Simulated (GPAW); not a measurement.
Two runs on K2Te (Fm-3m).

The database entry behind the starting cell differs from later determinations by our own check (0.1 to 0.3 % short, probably kX units), so it need not match the best structure at ambient conditions.

Symmetry: Fm-3m, No. 225, cubic system. Conventional cell: a = 8.152 Å, b = 8.152 Å, c = 8.152 Å, α = 90.00°, β = 90.00°, γ = 90.00°. Nearest to K lie 4 Te at 3.53 Å. Nearest to Te lie 8 K at 3.53 Å. Farther neighbours and most contacts between anions are not listed.

```
K Te
1.0
     0.00000    4.07600    4.07600
     4.07600    0.00000    4.07600
     4.07600    4.07600    0.00000
K Te
2 1
Direct
  0.25000 0.25000 0.25000
  0.75000 0.75000 0.75000
  0.00000 0.00000 0.00000
```

The cell and positions come from the Crystallography Open Database and are kept as given unless a step says otherwise. Spin-orbit coupling is left out unless a run names it.

The first (GPAW, G0W0 on LDA, PAW, 2×2×2 mesh, 211 bands, screening to 78 eV, Godby-Needs plasmon pole) moved the gap on the mesh from 1.97 eV to 3.49 eV.

What gap does the second give (GPAW, G0W0 on LDA, extrapolated in the cutoff, PAW, 2×2×2 mesh, screening to 130 eV, Godby-Needs plasmon pole)?

3.67 eV, that is +0.18 eV from the first. 

These stock PAW sets were not made for GW; the filled d or f shell of Te lies in the frozen core, which bears on start and correction.

In the G0W0, extrapolated in the cutoff run levels were corrected at 2 k points alone, so a gap called «on the mesh» is the least over those, and an edge elsewhere would be missed.

Wall times in the study that this comes from, which may hold more runs than are used here (GPAW, LDA, K2Te, 3 atoms, cutoff 450 eV), on shared hosts:

| run | k-mesh | bands | screening cutoff | frequencies | hardware | wall time |
| --- | --- | --- | --- | --- | --- | --- |
| SCF | 6×6×6 | – | – | – | 4 MPI ranks of Arm Neoverse V1 | 12 s |
| states at fixed density | 2×2×2 | 465 | – | – | 3 MPI ranks of Arm Neoverse V1 | 31 s |
| G0W0 | 2×2×2 | 211 | 78 eV | plasmon pole | 4 MPI ranks of Arm Neoverse V1 | 17 s |
| G0W0 | 2×2×2 | – | 130 eV | plasmon pole | 4 MPI ranks of Arm Neoverse V1 | 2.1 min |

Each time is that of one step. Some steps read the files of earlier runs, which need not all be listed here.

[Paths, hosts, dates, memory and timing lines, banners, echoed tables and standing remarks are left out of the program output.]

[Logs are printed without paths, hosts, clocks, repeated set-up lines and the standing remarks that a program may print on its own settings, such as how far it seeks lower states.]

[Runs of the session that timed out or met a known fault of the program may be left out.]

[Hosts, paths, dates, database ids (printed as entryN), source tags and the programs' standing remarks are cut or masked in the printed files.]
